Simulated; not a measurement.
# Be (Im-3m, 1 atom in the cell): from the cell to its phonons, part 2 of 2

Aim: the vibrations of Be (Im-3m, 1 atom in the cell), their spectra, and whether the structure is stable.

DFT PBEsol, scalar-relativistic, plane waves, PAW.

So far. Step 3 (Relaxing to small forces for the phonons): The forces vanish by symmetry and the pressure is -0.008 GPa, within the tolerances set. The cell now holds 7.75 Å³/atom. The relaxed cell has a = 2.493 Å (conventional setting).

This is not the structure that Be takes at ambient pressure and room temperature (hexagonal, No. 194); it is a model or a phase of other conditions.

## (4) Response at finite wavevector

Stability and thermal properties need the whole zone. Linear response on a 6×6×6 q mesh gives force constants as far as a supercell of that size would.

input.yaml

```yaml
crystal:
  lattice:
    - [-1.2464343307, 1.2464343307, 1.2464343307]
    - [1.2464343307, -1.2464343307, 1.2464343307]
    - [1.2464343307, 1.2464343307, -1.2464343307]
  atoms:
    - { symbol: Be, position: [0.0, 0.0, 0.0] }
kpoints:
  mp_grid: { grid: [24, 24, 24] }
hamiltonian:
  xc: pbesol
scf:
  occupations: { method: methfessel_paxton, width: 0.15 }
output:
  eigenvalues: true
phonons:
  method: dfpt
  qmesh: [6, 6, 6]
  temperatures: { t_max: 1000, t_step: 50 }
  qpath:
    path:
      - [[0.0, 0.0, 0.0], [0.5, -0.5, 0.5], [0.0, 0.0, 0.5], [0.0, 0.0, 0.0], [0.25, 0.25, 0.25], [0.5, -0.5, 0.5]]
      - [[0.25, 0.25, 0.25], [0.0, 0.0, 0.5]]
    npoints: 10
```

Started as:

```sh
$ dft run input.yaml --threads 4 --pin off --max-ram 7168MiB --backend cpu --events-out ev --progress --plain --runs-dir out
```

Numbers of over 12 decimals in the logs are rounded to 6 here.

What it wrote:

```text
[...]
Crystal: 1 atoms, lattice volume = 7.746 Å³
Basis set: ecut = 420 eV, 141 PW (Γ), exchange–correlation on 30×30×30 points (8 copies of the dense FFT grid, shifted against one another)
Bands: 5, of which v1, the nominal top of the filled ones, is band 1 counted from 1 (0 counted from 0)
Symmetry: 48 space group operations
k-points: 413 of 13824
[...]
SCF iter   1: F=—  HF=-90.251449 eV  |F-HF|=—  |Δ(HF+E_count)|=         —  Δρ=6.59e-4  dr2=1.81e-5  ethr=1.77e-3  ⟨swp⟩=4.5  Hψ=18911  notcnv=0
[...]
SCF iter   5: F=-90.251384 eV  HF=-90.251384 eV  |F-HF|=3.98e-13  |Δ(HF+E_count)|=  8.26e-11  S|Δr|=    0.00e0  Δρ=1.79e-7  dr2=6.03e-13  ethr=1.00e-12  ⟨swp⟩=3.9  Hψ=4236  notcnv=0
SCF 1 converged in 5 iterations: F = -90.251384 eV  dr2 = 6.03e-13
[...]
NSCF: frozen V_eff on 413 k-points
[...]
DFPT response loops at q = (0, 0, 0) (fractional): preconditioner auto → Kerker (q_TF=auto, 2.177 Å⁻¹) (partly filled bands, converged f_vac=0.000); β = 1.00, the filter's whole step (`scf.mixing.beta` (0.50) is not read by the response loops under this deck's `scf.mixing.preconditioner`; to damp them name `kerker` or `kerker_dos`, under which they read `scf.mixing.beta`, and type it under 1.00, their step now; both keys bind the ground state too); Broyden in place of MSR1
[...]
SCF converged after 5 iterations
[...]
Free energy (F): -90.251384 eV
[...]
Internal energy: -90.251161 eV  (E = F + TS)
E sigma→0 (E₀):  -90.251329 eV
Entropy (-TS):   -0.000223 eV (-0.223 meV/atom)
Fermi energy:    9.271385 eV
[...]
--- Band table (eV; the first three rows and the last of 413) ---
[...]
--- Phonons (Γ-DFPT): 1 representative perturbation + reference (Σ response iterations 3) ---
  ASR residual: 1.627e-5 → 0.000e0 eV/Å²; symmetrization residual: 6.291e-16 eV/Å²
  ASR residual per site (eV/Å²): 1.63e-5
  Γ frequencies (cm⁻¹): 0.00 0.00 0.00
--- Phonons (arbitrary-q DFPT): 16 irreducible q on the 6×6×6 mesh ---
  q = [0.0000, 0.0000, 0.0000] (star 1, of the zone-centre solve; hermiticity 4.95e-12, symmetrization 3.87e-11): -0.00 -0.00 0.00
  q = [0.0000, 0.0000, 0.1667] (star 12, 2 solved perturbations in 10956 linear systems a pass and spin channel, the states on 7200 of 13824 k-point pairs; hermiticity 6.16e-16, symmetrization 1.73e-14): 80.29 317.31 362.42
[...]
q = [0.0000, 0.1667, 0.3333] (star 48, 3 solved perturbations on 13824 of 13824 k-point pairs: no pair is spared here; hermiticity 1.31e-9, symmetrization 4.58e-18): 268.94 535.98 657.15
  q = [0.0000, 0.3333, 0.3333] (star 8, 1 solved perturbation on 7200 of 13824 k-point pairs; hermiticity 1.79e-15, symmetrization 5.57e-15): 422.19 561.25 561.25
[...]
sum rule: each row above includes the acoustic sum rule's correction from the zone centre's row sums; it moved no ω² by more than (0.70 cm⁻¹)²
  mesh force constants: q→R imaginary residual 0.00e0; ASR residual 1.627e-5 → 0.000e0 eV/Å²; symmetrization residual 8.882e-15 eV/Å²
  interpolated dispersion: 62 rows × 3 modes
  density of states and harmonic sums: on the 36×36×36 q-mesh, interpolated from the force constants of a 6×6×6 supercell (no non-analytic term)
  largest difference from the sums on the solved wave vectors: F 5.00e-3 eV, S 8.53e-6 and C_V 3.54e-6 eV/K
  zero-point energy: 0.088432 eV/cell   skipped modes (ω ≤ 0): 6, of them read as no rigid motion or as one in doubt: 3 (6.430e-4 modes/cell left out, lowest -39.98 cm⁻¹)   left out of the sums: 2.36e-4 of the cell's modes: C_V's classical limit lies that fraction below 3 k_B per atom; for a crystal, a wire or a layer, F and S can be off by more, and a phonons.interpolated_qmesh denser along its periods is the remedy for the sampling
```

Wall time 2.6 min (4 threads of Arm Neoverse V1, shared host); peak memory 1.5 GiB; 8.7 min of CPU time.

Numbers from this step:

- sum-rule residual before enforcement: 1.63e-5 eV/Å²
- lowest frequency on the path: -39.98 cm⁻¹
- highest frequency on the path or at a solved wavevector: 686.1 cm⁻¹
- lowest mode on the q mesh (acoustic modes at Γ apart): -39.98 cm⁻¹

Frequencies (cm⁻¹) solved at each irreducible wavevector; negative means imaginary. Frequencies by wavevector, by row:

```
q in reciprocal lattice units  star  mode 1  mode 2  mode 3
                        0 0 0     1       0       0       0
                   0 0 0.1667    12    80.3   317.3   362.4
                   0 0 0.3333    12    58.8   531.3   582.4
                     0 0 -0.5     6     -40   604.9   669.8
              0 0.1667 0.1667    24     213   340.2   592.1
              0 0.1667 0.3333    48   268.9     536   657.1
              0 0.3333 0.3333     8   422.2   561.2   561.2
         0.1667 0.1667 0.1667     8   276.7   276.7   686.1
         0.1667 0.1667 0.3333    12   269.1   510.7   552.5
        0.1667 0.1667 -0.1667     6   358.6   379.4   379.4
        0.1667 0.3333 -0.3333    24   398.1   543.4   588.9
             0.1667 -0.5 -0.5    12   397.3   619.1   679.6
          0.1667 -0.5 -0.3333    24   494.3   580.9   651.5
        0.3333 0.3333 -0.3333     6   594.1   594.1   603.5
             0.3333 -0.5 -0.5    12     595   637.4   641.7
               -0.5 -0.5 -0.5     1   664.6   664.6   664.6
```

Interpolated from a 6×6×6 q mesh. Phonon branches along the path, in cm⁻¹:

```
    point  branch 1  branch 2  branch 3
        Γ         0         0         0
  halfway       500       500       511
        H       665       665       665
  halfway       506       629       659
        N       -40       605       670
  halfway        73       444       481
        Γ         0         0         0
  halfway       206       206       646
        P       426       426       426
  halfway       480       605       605
        H       665       665       665
jump to P       426       426       426
  halfway       212       562       596
        N       -40       605       670
```

The phonon branches as a text plot (rows in cm⁻¹):

```
    669 |          ****  ******             **           **    **
    639 |         **  ****     *           *  *        **
    609 |        *     *  ***** *                    **       ***
    579 |       *              *          *         *  *     **
    548 |       *       *       *                  *        *
    518 |     **         *                     *  *   *      *
    488 |     **                 *                   *      *
    458 |                 *      *       *       *  *      *
    428 |    *                                  *          *
    397 |                         *                *
    367 |                         *            * **        *
    337 |   *                      *    *     *
    307 |
    277 |                  *       *         *              *
    247 |  *                        *       *                *
    216 |                                  *
    186 |                           *     *                   *
    156 |                   *          * *
    126 | *                          *  *
     96 |                            *                         *
     66 |                       *****  *
     35 |                      *     *                          *
      5 |*                            *
    -25 |                    **
         Γ           H       N        Γ         P        H|P    N
```

Tetrahedra on a 36×36×36 mesh, mean over bins of 10 cm-1. Interpolated from a 6×6×6 q mesh. Table of phonon density of states by wavenumber; read off at these points:

```
wavenumber (cm⁻¹)  phonon density of states (1/cm⁻¹/cell)
            -25.0                                       0
              0.0                                  1.5e-5
             25.0                                  5.0e-5
             50.0                                  2.0e-4
             75.0                                  8.5e-4
            100.0                                 0.00165
            125.0                                 0.00199
            150.0                                 0.00228
            175.0                                 0.00236
            200.0                                 0.00253
            225.0                                 0.00272
            250.0                                 0.00290
            275.0                                 0.00308
            300.0                                 0.00320
            325.0                                 0.00339
            350.0                                 0.00354
            375.0                                 0.00361
            400.0                                 0.00384
            425.0                                 0.00421
            450.0                                 0.00455
            475.0                                 0.00484
            500.0                                 0.00522
            525.0                                  0.0058
            550.0                                 0.00673
            575.0                                 0.00816
            600.0                                  0.0107
            625.0                                 0.00986
            650.0                                  0.0173
            655.0                                  0.0190
            675.0                                 0.00406
```

Second derivatives of the energy by pair, one row for each kind of neighbour of each atom listed. Each entry sums the pair over the periodic images of the supercell that the q mesh stands for, and in a polar crystal it holds the long-range dipole part too. Force constants by pair, by row:

```
atom  neighbour  distance (Å)  third of the trace (eV/Å²)  along the pair's line (eV/Å²)
 Be1     itself             0                       8.405                              –
 Be1         Be         2.159                     -0.8929                         -2.668
 Be1         Be         2.493                      -0.003                         0.5376
 Be1         Be         3.525                     -0.1414                        -0.5403
 Be1         Be         4.134                      0.0176                         0.0695
 Be1         Be         4.318                      0.0477                         0.2308
 Be1         Be         4.986                       0.008                        -0.0532
 Be1         Be         5.433                     -0.0052                        -0.0188
 Be1         Be         5.574                      0.0109                         0.0316
```

Symmetry leaves 16 wavevectors to solve. The lowest mode among them, the acoustic zeros apart, lies at q = (0, 0, -0.5) and is imaginary, 40.0i cm⁻¹, so the energy falls along it.

## (5) Summary of results

```yaml
space_group_after_relaxation_within_0p01_a: Im-3m
volume_per_atom: 7.75 Å³
electronic_character: no gap on this mesh
lowest_mode_on_the_q_mesh_acoustic_modes_at_gamma_apart: -40.0 cm⁻¹
highest_frequency_on_the_path_or_at_a_solved_wavevector: 686 cm⁻¹
imaginary_modes_on_the_6x6x6_q_mesh: yes
```

Modes are clearly imaginary (beyond 10i cm⁻¹) at 1 of the 16 irreducible wavevectors, most at q = (0, 0, -0.5) (40.0i cm⁻¹), so this structure is not a minimum of the energy. With no gap, or one that is small against the smearing, the frequencies hang on the k mesh and the smearing, most of all near Kohn anomalies. A phonon run warned that its eigensolver left some bands unconverged in a pass. These are harmonic frequencies at zero temperature: anharmonic shifts, linewidths and thermal expansion are left out.

[Logs are printed without paths, hosts, clocks, repeated set-up lines and the standing remarks that a program may print on its own settings, such as how far it seeks lower states.]

[Hosts, paths, dates, database ids (printed as entryN), source tags and the programs' standing remarks are cut or masked in the printed files.]
